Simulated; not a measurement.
# K_Cd in CdS (P6_3mc): charge-transition levels and formation energies

Charge states of K_Cd in CdS (P6_3mc), set against the band edges. Model: a cell of 72 host atoms with 1 Cd taken out and 1 K put in.

Main program and level: unnamed code; place-levels on r2SCAN runs: charge-transition levels and formation energies with image-charge correction and potential alignment at the atomic sites; PAW set soft_1.

### Step 1. The structure

The cell holds 72 atoms: 35 Cd, 36 S and 1 K. Its edges and angles: a = 12.492 Å, b = 12.492 Å, c = 13.535 Å, α = 90.0°, β = 90.0°, γ = 120.0°. It derives from CdS (space group P6_3mc). Nearest the centre at fractional (0.444, 0.556, 0.500): K38 at 0.00 Å, S11 at 2.54 Å, S43 at 2.54 Å, S35 at 2.54 Å, S40 at 2.55 Å, Cd9 at 4.15 Å, Cd13 at 4.15 Å, Cd41 at 4.15 Å.

As a file:

```xyz
72
Lattice="12.4917 0.0000 0.0000 -6.2458 10.8181 0.0000 0.0000 0.0000 13.5350" Properties=species:S:1:pos:R:3 pbc="T T T"
Cd    2.0819    1.2020    3.3845
Cd    0.0000    2.4040    0.0007
S     2.0819    1.2020    5.9344
S     0.0000    2.4040    2.5506
Cd    2.0819    1.2020   10.1520
Cd    0.0000    2.4040    6.7682
S     2.0819    1.2020   12.7019
S     0.0000    2.4040    9.3181
Cd    0.0000    4.8080    3.3845
Cd   -2.0819    6.0101    0.0007
S     0.0000    4.8080    5.9344
S    -2.0819    6.0101    2.5506
Cd    0.0000    4.8080   10.1520
Cd   -2.0819    6.0101    6.7682
S     0.0000    4.8080   12.7019
S    -2.0819    6.0101    9.3181
Cd   -2.0819    8.4141    3.3845
Cd   -4.1639    9.6161    0.0007
S    -2.0819    8.4141    5.9344
S    -4.1639    9.6161    2.5506
Cd   -2.0819    8.4141   10.1520
Cd   -4.1639    9.6161    6.7682
S    -2.0819    8.4141   12.7019
S    -4.1639    9.6161    9.3181
Cd    6.2458    1.2020    3.3845
Cd    4.1639    2.4040    0.0007
S     6.2458    1.2020    5.9344
S     4.1639    2.4040    2.5506
Cd    6.2458    1.2020   10.1520
Cd    4.1639    2.4040    6.7682
S     6.2458    1.2020   12.7019
S     4.1639    2.4040    9.3181
Cd    4.1639    4.8080    3.3845
Cd    2.0819    6.0101    0.0007
S     4.1639    4.8080    5.9344
S     2.0819    6.0101    2.5506
Cd    4.1639    4.8080   10.1520
K     2.0819    6.0101    6.7682
S     4.1639    4.8080   12.7019
S     2.0819    6.0101    9.3181
Cd    2.0819    8.4141    3.3845
Cd    0.0000    9.6161    0.0007
S     2.0819    8.4141    5.9344
S     0.0000    9.6161    2.5506
Cd    2.0819    8.4141   10.1520
Cd    0.0000    9.6161    6.7682
S     2.0819    8.4141   12.7019
S     0.0000    9.6161    9.3181
Cd   10.4097    1.2020    3.3845
Cd    8.3278    2.4040    0.0007
S    10.4097    1.2020    5.9344
S     8.3278    2.4040    2.5506
Cd   10.4097    1.2020   10.1520
Cd    8.3278    2.4040    6.7682
S    10.4097    1.2020   12.7019
S     8.3278    2.4040    9.3181
Cd    8.3278    4.8080    3.3845
Cd    6.2458    6.0101    0.0007
S     8.3278    4.8080    5.9344
S     6.2458    6.0101    2.5506
Cd    8.3278    4.8080   10.1520
Cd    6.2458    6.0101    6.7682
S     8.3278    4.8080   12.7019
S     6.2458    6.0101    9.3181
Cd    6.2458    8.4141    3.3845
Cd    4.1639    9.6161    0.0007
S     6.2458    8.4141    5.9344
S     4.1639    9.6161    2.5506
Cd    6.2458    8.4141   10.1520
Cd    4.1639    9.6161    6.7682
S     6.2458    8.4141   12.7019
S     4.1639    9.6161    9.3181
```

Known beforehand: the electronic dielectric constant, (6.29, 6.29, 6.38), and the static one, (9.82, 9.82, 10.49), computed on the host (DFPT, PBEsol, on the r2SCAN cell), and a cell off the functional's own equilibrium shifts the ionic part.

The cell's shortest repeat is 12.5 Å.

### Step 2. The runs of each charge state

Levels follow from differences of total energies between charge states, each relaxed by itself.

Each atom starts 0.05 Å or so off its site in a random direction: a symmetric start keeps its symmetry, and would miss off-centre moves and Jahn–Teller distortions. Forces are taken at one point at (¼, ¼, ¼). The cell holds 1 electron more than the neutral one, with a uniform background that keeps it neutral on the whole.

The sampling was tested on the host first: at the k-points planned (1x1x1 shifted 0.25 0.25 0.25) its energy lies -0.011 eV an atom from the dense-mesh value, under the bound of 0.02 eV set for this test; that bounds the host's error, not the defect's.

One of the inputs; charge, spin and start change from state to state.

Input file qm1.relax/input.yaml:

```yaml
crystal:
  lattice:
    - [4.16389211, -3.0e-08, 0.0]
    - [-2.08194603, 3.60603636, 0.0]
    - [0.0, 0.0, 6.76750658]
  atoms:
    - { symbol: Cd, position: [0.66666667, 0.33333333, 0.50010523] }
    - { symbol: Cd, position: [0.33333333, 0.66666667, 0.00010523] }
    - { symbol: S, position: [0.66666667, 0.33333333, 0.87689477] }
    - { symbol: S, position: [0.33333333, 0.66666667, 0.37689477] }
  supercell: [3, 3, 2]
  defects: [{ substitution: { at: 37, symbol: K } }]
total_charge: -1
basis:
  ecutwfc: 500
  xc_grid: 2
hamiltonian:
  xc: r2scan
  pseudopotentials: { kind: paw, paw: { folder: soft_1 } }
kpoints:
  mp_grid: { grid: [1, 1, 1], shift: [0.25, 0.25, 0.25] }
scf:
  occupations: { method: fixed }
  max_iter: 60
output:
  forces: true
  charged_corrections: { epsilon: [6.29, 6.29, 6.38], static_epsilon: [9.82, 9.82, 10.49] }
relax:
  f_tol: 0.02
  max_steps: 80
  random_displacement: { amplitude: 0.05, seed: 3811 }
checkpoint:
  write: "../qm1.relax.run"
  compress: false
  write_wavefunctions: true
  write_every: 100000
```

Started as:

```bash
$ dft run input.yaml --threads 10 --pin off --max-ram 37683MiB --backend cuda --events-out ev --progress --plain --runs-dir out
```

Defect states can disperse in a cell of this size, so the energy is taken again at a 2×2×2 shifted mesh, on the relaxed structure.

The run of this state that the levels use, under r2SCAN:

Input file qm1.point/input.yaml:

```yaml
crystal:
  checkpoint: "../qm1.relax.run"
  host: checkpoint
total_charge: -1
basis:
  ecutwfc: 500
  xc_grid: 2
hamiltonian:
  xc: r2scan
  pseudopotentials: { kind: paw, paw: { folder: soft_1 } }
kpoints:
  mp_grid: { grid: [2, 2, 2], shift: [0.5, 0.5, 0.5] }
scf:
  occupations: { method: fermi_dirac, width: 0.01 }
  max_iter: 60
output:
  forces: true
  eigenvalues: true
  charged_corrections:
    epsilon: [6.29, 6.29, 6.38]
    static_epsilon: [9.82, 9.82, 10.49]
    defect_position: [0.444444, 0.555556, 0.500053]
  eigenstates: { localisation: true }
  populations: true
  band_densities: [{ bands: [v1, v1] }, { bands: [c1, c1] }]
  write_density: true
  write_potential: true
  volumetric_format: npy
  elf: true
checkpoint:
  read: "../qm1.relax.run"
  write: "../qm1.point.run"
  compress: false
  write_wavefunctions: false
  write_every: 100000
```

Relaxations under r2SCAN at one point at (¼, ¼, ¼); times on 1 × NVIDIA H100 80GB HBM3 with 10 threads of AMD EPYC 7R13 (Zen 3), shared host:

```tsv
charge	moment (μB)	occupations	outcome	steps	largest displacement against the far atoms (Å)	time
−1	0	fixed	converged	9	0.69	17 s
0	1	fixed	converged	7	0.58	26 s
+1	0	fixed	not converged	-	-	4.6 s
+1	0	fermi-dirac	converged	10	0.57	21 s
+1	2	fixed	converged	11	0.60	40 s
```

Single points under r2SCAN at a 2×2×2 shifted mesh; times on 1 × NVIDIA H100 80GB HBM3 with 10 threads of AMD EPYC 7R13 (Zen 3), shared host:

```tsv
charge	moment (μB)	occupations	outcome	time
−1	0	fermi-dirac	converged	14 s
0	1	fermi-dirac	converged	32 s
+1	0	fermi-dirac	converged	14 s
+1	2	fermi-dirac	converged	36 s
```

Distances (Å) from K38 to the nearest atoms after relaxation with r2SCAN:

```tsv
charge	moment (μB)	1.	2.	3.	4.	5.	6.
−1	0	S 2.90	S 2.90	S 2.90	S 2.91	Cd 4.01	Cd 4.01
0	1	S 2.90	S 2.91	S 2.91	S 2.96	S 3.82	Cd 3.99
+1	0	S 2.91	S 2.92	S 2.92	S 2.99	S 3.73	Cd 3.95
+1	2	S 2.93	S 2.93	S 2.95	S 2.99	S 3.85	Cd 4.00
```

### Step 3. place-levels, r2SCAN

A charged cell interacts with its images and the background, and its potential has another zero than the host's. place-levels removes the first by a point-charge model, screened by the static dielectric constant since the ions have relaxed around the charge, and the second by comparing potentials at atoms far from the defect.

The host is a run of the defect-free crystal in the same cutoffs, grids and k-points, so that basis and sampling errors cancel in part in the differences. The host is run in a cell of 4 atoms on a matching mesh. Its band edges are searched through the zone by a band path, so the gap is smaller than, or equal to, that on the mesh. Chemical potentials are energies per atom of Cd (hcp) and K (bcc), run with the same functional and cutoff.

Input file levels.point.yaml:

```yaml
host:
  run: host.point.run
states: [qm1.point.run, q0_M1.point.run, qp1.point.run, qp1_M2.point.run]
geometry_from:
  qm1.point.run: qm1.relax.run
  q0_M1.point.run: q0_M1.relax.run
  qp1.point.run: qp1.relax_smeared.run
  qp1_M2.point.run: qp1_M2.relax.run
  host.point.run: host.relax.run
chemical_potentials:
  Cd:
    energy: -8268.253598
    dataset: "<sha256 of the dataset>"
  K:
    energy: -1542.48138
    dataset: <sha256 of the dataset>
epsilon: [6.29, 6.29, 6.38]
static_epsilon: [9.82, 9.82, 10.49]
vertical:
  - { from: qm1.point.run, to: qm1.point_neutral.run }
  - { from: qp1.point.run, to: qp1.point_neutral.run }
  - { from: qp1_M2.point.run, to: qp1_M2.point_neutral.run }
```

Started as:

```bash
$ dft place-levels levels.point.yaml -- --threads 10 --pin off --max-ram 37683MiB
```

Numbers of over 12 decimals in the logs are rounded to 6 here.

The log of the run:

```text
[... repeated set-up lines and file paths are left out, and long positions are rounded to six places ...]
(+1/0) 0.000 eV above the valence edge (-0.165 eV without the band-filling correction), 1.628 eV under the conduction edge
(0/-1) 0.191 eV above the valence edge, 1.437 eV under the conduction edge
formation energy of charge +1: +1.308 eV with the Fermi level at the valence edge
formation energy of charge 0: +1.308 eV with the Fermi level at the valence edge
formation energy of charge -1: +1.499 eV with the Fermi level at the valence edge
vertical -1 to 0: no energy, since no alignment is typed
  the change from vertical[0].from (qm1.point.run) to vertical[0].to (qm1.point_neutral.run): by its potential at epsilon [6.29, 6.29, 6.38] it stands at 0.495 0.506 0.410, with an rms radius of about 4.9 Å (2.9 2.9 2.7 Å across the planes of the cell's [...]
vertical +1 to 0: no energy, since no alignment is typed
  the change from vertical[1].from (qp1.point.run) to vertical[1].to (qp1.point_neutral.run): by its potential at epsilon [6.29, 6.29, 6.38] it stands at 0.574 0.426 0.416, with an rms radius of about 7.1 Å (4.0 3.9 4.4 Å across the planes of the cell's [...]
vertical +1 to 0: no energy, since no alignment is typed
  the change from vertical[2].from (qp1_M2.point.run) to vertical[2].to (qp1_M2.point_neutral.run): by its potential at epsilon [6.29, 6.29, 6.38] it stands at 0.528 0.521 0.461, with an rms radius of about 5.3 Å (2.6 3.0 3.4 Å across the planes of the cell's [...]
  edges by r2scan, gap 1.628 eV; the host is sampled to repeats of 24.98 Å
  the defect's cells are sampled to repeats of 24.98 Å, like sampling
  charge +1: -323603.3932 eV with its correction of +0.004 eV, at epsilon [9.82, 9.82, 10.49], aligned at sites: -0.1627 eV, mean over 33 atomic sites at or beyond 6.25 Å from the defect at [0.4444, 0.5556, 0.5001], with -0.004071 for the charge's moments and [...]
  states[3] (qp1_M2.point.run): levels filled in part (TS 0.006 eV): its energy is of no whole electron's
  charge 0: +0.000 eV for its dipole among its images, +0.000 omitted
  states[1] (q0_M1.point.run): levels filled in part (TS 0.003 eV): its energy is of no whole electron's
  charge -1: -323590.7472 eV with its correction of +0.231 eV, at epsilon [9.82, 9.82, 10.49], aligned at sites: -0.0644 eV, mean over 33 atomic sites at or beyond 6.25 Å from the defect at [0.4444, 0.5556, 0.5001], with -0.010813 for the charge's moments and [...]
  charge +1: states[2] (qp1.point.run) stands 0.006 eV higher, with a moment of 0.00 μB against 2.00
  states[2] (qp1.point.run): levels filled in part (TS 0.013 eV): its energy is of no whole electron's
  of states[3] (qp1_M2.point.run): it parts from the run at its places by a charge that spreads by about 3 Å along one vector (1.9 Å or more is wide), by its potential at epsilon [6.29, 6.29, 6.38], taken for that of held ions (one typed too small widens it), [...]
  of states[1] (q0_M1.point.run): its displacements don't fall off away from the defect: farther atoms stand 0.035 Å off the host's places. [...]
  of states[0] (qm1.point.run): it parts from the run at its places by a charge that spreads by about 2.9 Å along one vector (1.9 Å or more is wide), by its potential at epsilon [6.29, 6.29, 6.38], taken for that of held ions (one typed too small widens it), [...]
  of states[2] (qp1.point.run): it parts from the run at its places by a charge that spreads by about 4 Å along one vector (1.9 Å or more is wide), by its potential at epsilon [6.29, 6.29, 6.38], taken for that of held ions (one typed too small widens it), [...]
  of vertical[0].from (qm1.point.run): its displacements don't fall off away from the defect: farther atoms stand 0.045 Å off the host's places. [...]
  vertical[0].to (qm1.point_neutral.run): levels filled in part (TS 0.006 eV): its energy is of no whole electron's
  of vertical[0].to (qm1.point_neutral.run): its displacements don't fall off away from the defect: farther atoms stand 0.045 Å off the host's places. [...]
  vertical[1].from (qp1.point.run): levels filled in part (TS 0.013 eV): its energy is of no whole electron's
  of vertical[1].from (qp1.point.run): its displacements don't fall off away from the defect: farther atoms stand 0.04 Å off the host's places. [...]
  vertical[1].to (qp1.point_neutral.run): levels filled in part (TS 0.002 eV): its energy is of no whole electron's
  of vertical[1].to (qp1.point_neutral.run): its displacements don't fall off away from the defect: farther atoms stand 0.04 Å off the host's places. [...]
  vertical[2].from (qp1_M2.point.run): levels filled in part (TS 0.006 eV): its energy is of no whole electron's
  of vertical[2].from (qp1_M2.point.run): its displacements don't fall off away from the defect: farther atoms stand 0.038 Å off the host's places. [...]
  vertical[2].to (qp1_M2.point_neutral.run): levels filled in part (TS 0.002 eV): its energy is of no whole electron's
  of vertical[2].to (qp1_M2.point_neutral.run): its displacements don't fall off away from the defect: farther atoms stand 0.038 Å off the host's places. [...]
```

Wall time 0.44 s (10 threads of AMD EPYC 7R13 (Zen 3), shared host).

Under r2SCAN the gap is 1.63 eV, (+1/0) 0.00 (with band filling), (0/−1) 0.19 eV.

Levels between the charges placed, in eV above the valence top:

```tsv
	gap (eV)	(+1/0)	(0/−1)
r2SCAN	1.63	0.00	0.19
```

Corrections by state:

```tsv
charge	moment (μB)	image terms and alignment (eV)	band filling (eV)	ε used	over the lowest of its charge, as the program ranks them, band filling apart (eV)
+1	2.0	0.004	-0.165	principal values (9.82, 9.82, 10.49)	0.000
0	1.0	0.000	-	-	0.000
−1	0.0	0.231	-	principal values (9.82, 9.82, 10.49)	0.000
+1	0.0	-0.011	-	principal values (9.82, 9.82, 10.49)	0.006
```

The charged structures listed were also run neutral, and place-levels reads from each pair, by the potential or the spins, how wide the charge is by which they differ; that can be the carrier of either run.

```tsv
charge	rms radius (Å)	spread where it is widest against the cell (Å)	wide from (Å)	reading
+1	5.3	3.00	1.87	wide
−1	4.9	2.88	1.87	wide
```

The neutral runs of these pairs need not share the spin of the lowest neutral state, and very wide values only mean spread over the cell.

From the program's caveats on the states, each cut to its opening words:

- charge +1 (2 μB): it parts from the run at its places by a charge that spreads by about 3 Å along one vector (1.9 Å or more is wide), by its potential at epsilon [6.29, 6.29, [...]
- charge +1 (2 μB): a band-filling correction moves a carrier to the host's band edge, which changes its energy by -0.165 eV
- charge +1 (2 μB): its displacements don't fall off away from the defect: farther atoms stand 0.038 Å off the host's places
- charge +1 (2 μB): its moments are held at its close (magnetization.spin_locking), by a field of 0.019 eV a Bohr magneton, and its energy and levels are of the state that this [...]
- charge +1 (2 μB), 0 (1 μB): flagged: stability check not made
- charge 0 (1 μB): its displacements don't fall off away from the defect: farther atoms stand 0.035 Å off the host's places
- charge −1: it parts from the run at its places by a charge that spreads by about 2.9 Å along one vector (1.9 Å or more is wide), by its potential at epsilon [6.29, 6.29, [...]
- charge −1: its alignment with the host at atomic sites is doubtful: the mean over the far sites moves by +0.0568 eV from their farther parts to their nearer, more than [...]
- charge −1: its displacements don't fall off away from the defect: farther atoms stand 0.045 Å off the host's places
- charge +1: it parts from the run at its places by a charge that spreads by about 4 Å along one vector (1.9 Å or more is wide), by its potential at epsilon [6.29, 6.29, [...]
- charge +1: its displacements don't fall off away from the defect: farther atoms stand 0.04 Å off the host's places

The host's formation energy from the elements is -0.809 eV per atom; it sets how far the chemical potentials can move.

(Continued in part 2 of 2.)

[Logs are printed without paths, hosts, clocks, repeated set-up lines and the standing remarks that a program may print on its own settings, such as how far it seeks lower states.]

[Hosts, paths, dates, database ids (printed as entryN), source tags and the programs' standing remarks are cut or masked in the printed files.]

[Where a table of states has a column of steps, it counts the stored structures, which are thinned; the runs took as many ionic steps or more.]

[A defect's name tells the site on which it was built; relaxed atoms can leave that site.]

[For some hosts the program warned that the k-mesh of the response run may be too coarse for force constants and the static dielectric constant; such warnings are not shown here.]
